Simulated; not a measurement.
# Angle-resolved view of the (100) face of Sb (5-atom slab), part 3 of 3

Aim: the bands that angle-resolved photoemission would see on the (100) face of Sb (5-atom slab), and the vacuum level.

DFT, r2SCAN, plane-wave PAW, default files, scalar-relativistic (the session's first sound run).

So far, work function, upper face (eV): step 3 (relaxing the atoms) 4.29; step 4 (layer-resolved bands, DOS and potential) 4.26.

This is not the structure that Sb takes at ambient pressure and room temperature (space group No. 166); it is a model or a phase of other conditions.

**5. With spin–orbit coupling**

This step: DFT, r2SCAN, plane-wave PAW, default files, with spin-orbit coupling.

Spin–orbit coupling splits and shifts levels of heavy atoms, so the bands are solved again with spinors.

File input.yaml:

```yaml
crystal:
  lattice:
    - [3.16, 0.0, 0.0]
    - [0.0, 3.16, 0.0]
    - [0.0, 0.0, 26.64]
  atoms:
    - { symbol: Sb, position: [1.0, 1.0, 0.7279565074] }
    - { symbol: Sb, position: [1.0, 1.0, 0.6188816541] }
    - { symbol: Sb, position: [1.0, 1.0, 0.5] }
    - { symbol: Sb, position: [1.0, 1.0, 0.3811183459] }
    - { symbol: Sb, position: [1.0, 1.0, 0.2720434926] }
kpoints:
  mp_grid: { grid: [12, 12, 1] }
  band_path:
    path: [[0.5, 0.5, 0.0], [0.0, 0.0, 0.0], [0.5, 0.0, 0.0], [0.5, 0.5, 0.0]]
    npoints: 20
scf:
  occupations: { method: fermi_dirac, width: 0.05 }
  n_extra_bands: 20
hamiltonian:
  xc: r2scan
  pseudopotentials: { kind: paw_fr }
output:
  forces: true
  write_potential: true
  volumetric_format: []
  fatbands: true
magnetization:
  noncollinear: true
  spin_orbit: true
```

On the command line:

```
$ dft run input.yaml --threads 4 --pin off --max-ram 8192MiB --backend cpu --events-out ev --progress --plain --runs-dir out
```

Numbers of over 12 decimals in the logs are rounded to 6 here.

What it wrote:

```text
[...]
non-collinear run that drives no moment, with spin-orbit: no starting moment large enough to seed its density (crystal.atoms[].spin), no starting occupations that ask for one, no magnetisation constraint and no magnetic field, so the semilocal B_xc is pinned to zero
Crystal: 5 atoms, lattice volume = 266.016 Å³
Basis set: ecut = 500 eV, 6717 PW (Γ), exchange–correlation on 96×96×800 points (64 copies of the dense FFT grid, shifted against one another)
Bands: 95, of which v1, the nominal top of the filled ones, is band 75 counted from 1 (74 counted from 0)
Symmetry: 16 space group operations + 16 with time reversal
[...]
k-points: 28 of 144
Projection manifold: j_resolved (fully-relativistic pseudo-atomic orbitals)
[...]
SCF iter  11: F=-32440.820222 eV  HF=-32440.820222 eV  |F-HF|=4.44e-10  |Δ(HF+E_count)|=   3.99e-9  Δρ=8.09e-7  dr2=3.50e-9  dr2_τ=3.05e-11  dr2_m=0.00e0 (ungated)  ethr=1.33e-10  |M|=0.00e0 ∫|m|=0.00e0 μB  |m|>n=0.0e0 m-floor=0.0e0 τ_xc=0.0e0  ⟨swp⟩=18.7  Hψ=21767  notcnv=0
SCF 1 converged in 11 iterations: F = -32440.820222 eV  dr2 = 3.50e-9
[...]
SCF converged after 11 iterations
Magnetization: |M| = 0.0000 μB,  M = (+0.0000, +0.0000, +0.0000) μB
Absolute magnetization: 0.0000 μB (∫|m|)
  site 0: m = (+0.0000, +0.0000, +0.0000) μB, |m| = 0.0000 μB  (R = 1.20 Å)
  site 1: m = (+0.0000, +0.0000, +0.0000) μB, |m| = 0.0000 μB  (R = 1.20 Å)
  site 2: m = (+0.0000, +0.0000, +0.0000) μB, |m| = 0.0000 μB  (R = 1.30 Å)
  site 3: m = (+0.0000, +0.0000, +0.0000) μB, |m| = 0.0000 μB  (R = 1.20 Å)
  site 4: m = (+0.0000, +0.0000, +0.0000) μB, |m| = 0.0000 μB  (R = 1.20 Å)
Free energy (F): -32440.820222 eV
[...]
Internal energy: -32440.785470 eV  (E = F + TS)
E sigma→0 (E₀):  -32440.802846 eV
Entropy (-TS):   -0.034752 eV (-6.950 meV/atom)
Fermi energy:    3.674229 eV
[...]
--- Forces (eV/Å), atoms counted from 1 ---
  atom   1  Sb    -0.00000000     0.00000000     0.02106034
  atom   2  Sb    -0.00000000    -0.00000000    -0.10831474
  atom   3  Sb     0.00000000     0.00000000     0.00000000
  atom   4  Sb    -0.00000000    -0.00000000     0.10831474
  atom   5  Sb    -0.00000000     0.00000000    -0.02106034
  max |Σ_I F_I| component: 3.47e-18 eV/Å
--- Band table (eV; the first three rows and the last of 28) ---
  k-point 0: bands = [... 71 lower, 6.6207, 6.7175, 6.7175, 7.1034, 7.1034, 7.3111, 7.3111, 7.4102, ... 16 higher]
  k-point 1: bands = [... 71 lower, 5.8019, 6.0794, 6.0794, 6.5185, 6.5185, 6.9793, 6.9793, 7.1592, ... 16 higher]
  k-point 2: bands = [... 71 lower, 4.4009, 4.6717, 4.6717, 5.3463, 5.3463, 5.7307, 5.7307, 6.2401, ... 16 higher]
  k-point 27: bands = [... 71 lower, 1.0745, 1.3019, 1.3019, 1.5053, 1.5053, 1.8078, 1.8078, 2.1309, ... 16 higher]
```

It took 5.8 min on 4 threads of Arm Neoverse V2, shared host; peak memory 3.5 GiB.

Numbers from this step:

| Property | Result |
| --- | --- |
| free energy | -32440.8202 eV |
| energy at zero smearing | -32440.8028 eV |
| smearing term TS | 0.03475 eV |
| Fermi energy | 3.674 eV |
| work function, upper face | 4.248 eV |
| work function, lower face | 4.248 eV |

The electronic bands at the labelled points (eV, zero at the Fermi level; # counts the bands kept):

```csv
point,#9,#10,#15,#16,#19,#20,#23,#24
M,-3.05,-3.05,-2.17,-2.17,-1.54,-1.54,0.05,0.05
halfway,-0.94,-0.94,-0.15,-0.15,0.14,0.14,1.04,1.04
Γ,2.06,2.06,3.43,3.43,3.74,3.74,4.37,4.37
halfway,-1.30,-1.30,0.07,0.07,3.00,3.00,4.15,4.15
X,-3.73,-3.73,0.17,0.17,2.98,2.98,4.33,4.33
halfway,-2.98,-2.98,0.04,0.04,0.83,0.83,1.99,1.99
M,-3.05,-3.05,-2.17,-2.17,-1.54,-1.54,0.05,0.05
```

The two runs compared:

```csv
quantity,this run,base run,difference
"work function, upper face (eV)",4.2477,4.2643,-0.0166
"work function, lower face (eV)",4.2477,4.2643,-0.0166
```

Of the bands kept, 18 cross the Fermi level on this path (spinor bands, one electron each).

**6. Spin texture**

Spinor states on a small grid round the zone centre. With an inversion centre and no moments every level is a pair of opposite spins, so no net spin is expected.

input.yaml, as its differences from that of step 5:

```diff
@@ -14,4 +14,13 @@
   band_path:
-    path: [[0.5, 0.5, 0.0], [0.0, 0.0, 0.0], [0.5, 0.0, 0.0], [0.5, 0.5, 0.0]]
-    npoints: 20
+    path:
+      - [-0.2011718, -0.2011718, 0.0]
+      - [-0.1508789, -0.2011718, 0.0]
+      - [-0.1005859, -0.2011718, 0.0]
+      - [-0.050293, -0.2011718, 0.0]
+      - [0.0, -0.2011718, 0.0]
+      - [0.050293, -0.2011718, 0.0]
+      # [... 73 more points ...]
+      - [0.1508789, 0.2011718, 0.0]
+      - [0.2011718, 0.2011718, 0.0]
+    npoints: 1
 scf:
```

What it wrote:

```text
[...]
Crystal: 5 atoms, lattice volume = 266.016 Å³
Basis set: ecut = 500 eV, 6717 PW (Γ), exchange–correlation on 96×96×800 points (64 copies of the dense FFT grid, shifted against one another)
Bands: 95, of which v1, the nominal top of the filled ones, is band 75 counted from 1 (74 counted from 0)
Symmetry: 16 space group operations + 16 with time reversal
[...]
k-points: 28 of 144
Projection manifold: j_resolved (fully-relativistic pseudo-atomic orbitals)
[...]
SCF iter  11: F=-32440.820222 eV  HF=-32440.820222 eV  |F-HF|=4.44e-10  |Δ(HF+E_count)|=   3.99e-9  Δρ=8.09e-7  dr2=3.50e-9  dr2_τ=3.05e-11  dr2_m=0.00e0 (ungated)  ethr=1.33e-10  |M|=0.00e0 ∫|m|=0.00e0 μB  |m|>n=0.0e0 m-floor=0.0e0 τ_xc=0.0e0  ⟨swp⟩=18.7  Hψ=21767  notcnv=0
SCF 1 converged in 11 iterations: F = -32440.820222 eV  dr2 = 3.50e-9
[...]
SCF converged after 11 iterations
Magnetization: |M| = 0.0000 μB,  M = (+0.0000, +0.0000, +0.0000) μB
Absolute magnetization: 0.0000 μB (∫|m|)
  site 0: m = (+0.0000, +0.0000, +0.0000) μB, |m| = 0.0000 μB  (R = 1.20 Å)
  site 1: m = (+0.0000, +0.0000, +0.0000) μB, |m| = 0.0000 μB  (R = 1.20 Å)
  site 2: m = (+0.0000, +0.0000, +0.0000) μB, |m| = 0.0000 μB  (R = 1.30 Å)
  site 3: m = (+0.0000, +0.0000, +0.0000) μB, |m| = 0.0000 μB  (R = 1.20 Å)
  site 4: m = (+0.0000, +0.0000, +0.0000) μB, |m| = 0.0000 μB  (R = 1.20 Å)
Free energy (F): -32440.820222 eV
[...]
Internal energy: -32440.785470 eV  (E = F + TS)
E sigma→0 (E₀):  -32440.802846 eV
Entropy (-TS):   -0.034752 eV (-6.950 meV/atom)
Fermi energy:    3.674229 eV
[...]
--- Forces (eV/Å), atoms counted from 1 ---
  atom   1  Sb    -0.00000000     0.00000000     0.02106034
  atom   2  Sb    -0.00000000    -0.00000000    -0.10831474
  atom   3  Sb     0.00000000     0.00000000     0.00000000
  atom   4  Sb    -0.00000000    -0.00000000     0.10831474
  atom   5  Sb    -0.00000000     0.00000000    -0.02106034
  max |Σ_I F_I| component: 3.47e-18 eV/Å
--- Band table (eV; the first three rows and the last of 28) ---
  k-point 0: bands = [... 71 lower, 6.6207, 6.7175, 6.7175, 7.1034, 7.1034, 7.3111, 7.3111, 7.4102, ... 16 higher]
  k-point 1: bands = [... 71 lower, 5.8019, 6.0794, 6.0794, 6.5185, 6.5185, 6.9793, 6.9793, 7.1592, ... 16 higher]
  k-point 2: bands = [... 71 lower, 4.4009, 4.6717, 4.6717, 5.3463, 5.3463, 5.7307, 5.7307, 6.2401, ... 16 higher]
  k-point 27: bands = [... 71 lower, 1.0745, 1.3019, 1.3019, 1.5053, 1.5053, 1.8078, 1.8078, 2.1309, ... 16 higher]
```

The job ended after 6.8 min (4 threads; peak memory 3.6 GiB).

The spin that the program lists for each member of a degenerate pair is arbitrary, and the pair's sum vanishes, so no texture is drawn.

**7. Results**

| Item | Value |
| --- | --- |
| work function | 4.26 eV |

What this shows: The Fermi level of the (100) face of Sb (5-atom slab) lies 4.26 eV below the vacuum. No level with weight over 0.3 between −3.0 and 1.8 eV at the labelled points has over 36 % of its weight in the top region and under 6 % in the middle, the test used here for a surface state; levels near these limits can still be surface states of a thicker slab. At 21.2 eV the valence spectrum has its highest listed peaks within 10.8 eV at 1.9 eV (Sb 5p) and 3.2 eV (Sb 5p). At 1486.7 eV the valence spectrum has its highest listed peaks within 13 eV at 0.4 eV (Sb 5p), 1.9 eV (Sb 5p), 3.2 eV (Sb 5p) and 9.9 eV (Sb 5s). The shell named is the one with most of the intensity, cross sections included, not always the one with most states there. In the main run, from 1486.7 eV towards hard X-rays the Sb 5s share grows by 20 points, as its cross section falls more slowly with photon energy than those of the shells it gains on. With spin-orbit coupling on, the work function stays within 0.02 eV. The window's lower edge cuts through the Sb 4d line, so its counts, centres and shares of the area are artefacts of the cut. Small or evenly spaced maxima in the DOS and spectra can be ripples of the k-mesh or the slab's few quantum-well levels. The slab's own atoms span 12.1 Å, so bulk bands appear as a few quantum-well levels, and states of the two faces can mix.

[Logs are printed without paths, hosts, clocks, repeated set-up lines and the standing remarks that a program may print on its own settings, such as how far it seeks lower states.]

[Hosts, paths, dates, database ids (printed as entryN), source tags and the programs' standing remarks are cut or masked in the printed files.]

[Maps of the electrostatic potential energy from the program leave out the sawtooth potential of an applied field or a dipole correction, so their vacuum need not be flat; work functions include it.]
